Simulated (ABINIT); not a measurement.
```cif
data_li
_symmetry_space_group_name_H-M 'Im-3m'
_symmetry_Int_Tables_number 229
_cell_length_a 3.4393
_cell_length_b 3.4393
_cell_length_c 3.4393
_cell_angle_alpha 90.000
_cell_angle_beta 90.000
_cell_angle_gamma 90.000
_cell_volume 40.68
loop_
_atom_site_label
_atom_site_type_symbol
_atom_site_symmetry_multiplicity
_atom_site_Wyckoff_symbol
_atom_site_fract_x
_atom_site_fract_y
_atom_site_fract_z
_atom_site_occupancy
Li1 Li 2 a 0.00000 0.00000 0.00000 1
_calc_subject 'Lithium (Im-3m): from the cell to the phonon bands'
_calc_method 'DFT PBE, scalar-relativistic, plane waves, PseudoDojo norm-conserving pseudopotentials'
_calc_program 'ABINIT 10.8.3'
_calc_settings_of_one_run 'cutoff 33 Ha, 12×12×12 k-mesh, nonlocal form Legendre, Gaussian occupations, smearing width 0.01 Ha, tolvrs 1.00e-10, 4×4×4 q-mesh'
_calc_notes 'The program’s warnings: ASR/=0 not allowed with q/=0 => ASR reset to 0 locally 
. The imaginary part of the path lies between the solved wavevectors, so it may come from the interpolation. These are harmonic frequencies at zero temperature: anharmonic shifts and linewidths and thermal expansion are left out. In a metal the frequencies hang on the k mesh and the smearing, most of all near Kohn anomalies. Electron-phonon sums were run after this but are not shown: the interpolated spectrum has imaginary branches.'
_calc_space_group_after_relaxation 'Im-3m'
_calc_volume_per_atom '20.3 Å³'
_calc_q_mesh '4×4×4'
_calc_lowest_mode_on_the_q_mesh_acoustic_ones_at_the_zone_centre_apart '35.4 cm⁻¹'
_calc_imaginary_modes_on_the_q_mesh 'none'
```

Measured cost of this study's runs, whether or not they are used above (ABINIT, PBE, Li, 1 atom), on shared hosts:

| run | k-mesh | cutoff | q-mesh | hardware | wall time |
| --- | --- | --- | --- | --- | --- |
| single point | 8×8×8 | 33 Ha | – | 4 MPI ranks of Intel Xeon Platinum 8488C (Sapphire Rapids) | 2.3 s |
| relax cell and atoms | 12×12×12 | 41 Ha | – | 4 MPI ranks of Intel Xeon Platinum 8488C (Sapphire Rapids) | 18 s |
| single point | 12×12×12 | 33 Ha | – | 4 MPI ranks of Intel Xeon Platinum 8488C (Sapphire Rapids) | 3.9 s |
| zone-centre linear response | 12×12×12 | 33 Ha | – | 4 MPI ranks of Intel Xeon Platinum 8488C (Sapphire Rapids) | 7.7 s |
| phonons by linear response | 12×12×12 | 33 Ha | 4×4×4 | 4 MPI ranks of Intel Xeon Platinum 8488C (Sapphire Rapids) | 6.9 min |
| phonon dispersion | 12×12×12 | 33 Ha | 4×4×4 | 1 thread of Intel Xeon Platinum 8488C (Sapphire Rapids) | 0.69 s |
| phonon density of states | 12×12×12 | 33 Ha | 4×4×4 | 1 thread of Intel Xeon Platinum 8488C (Sapphire Rapids) | 0.82 s |

Each time is that of one step. Some steps read the files of earlier runs, which need not all be listed here.

[Host names and launcher messages were left out of these logs when they were recorded.]

[Logs are printed without paths, hosts, clocks, repeated set-up lines and the standing remarks that a program may print on its own settings, such as how far it seeks lower states.]

[Hosts, paths, dates, database ids (printed as entryN), source tags and the programs' standing remarks are cut or masked in the printed files.]
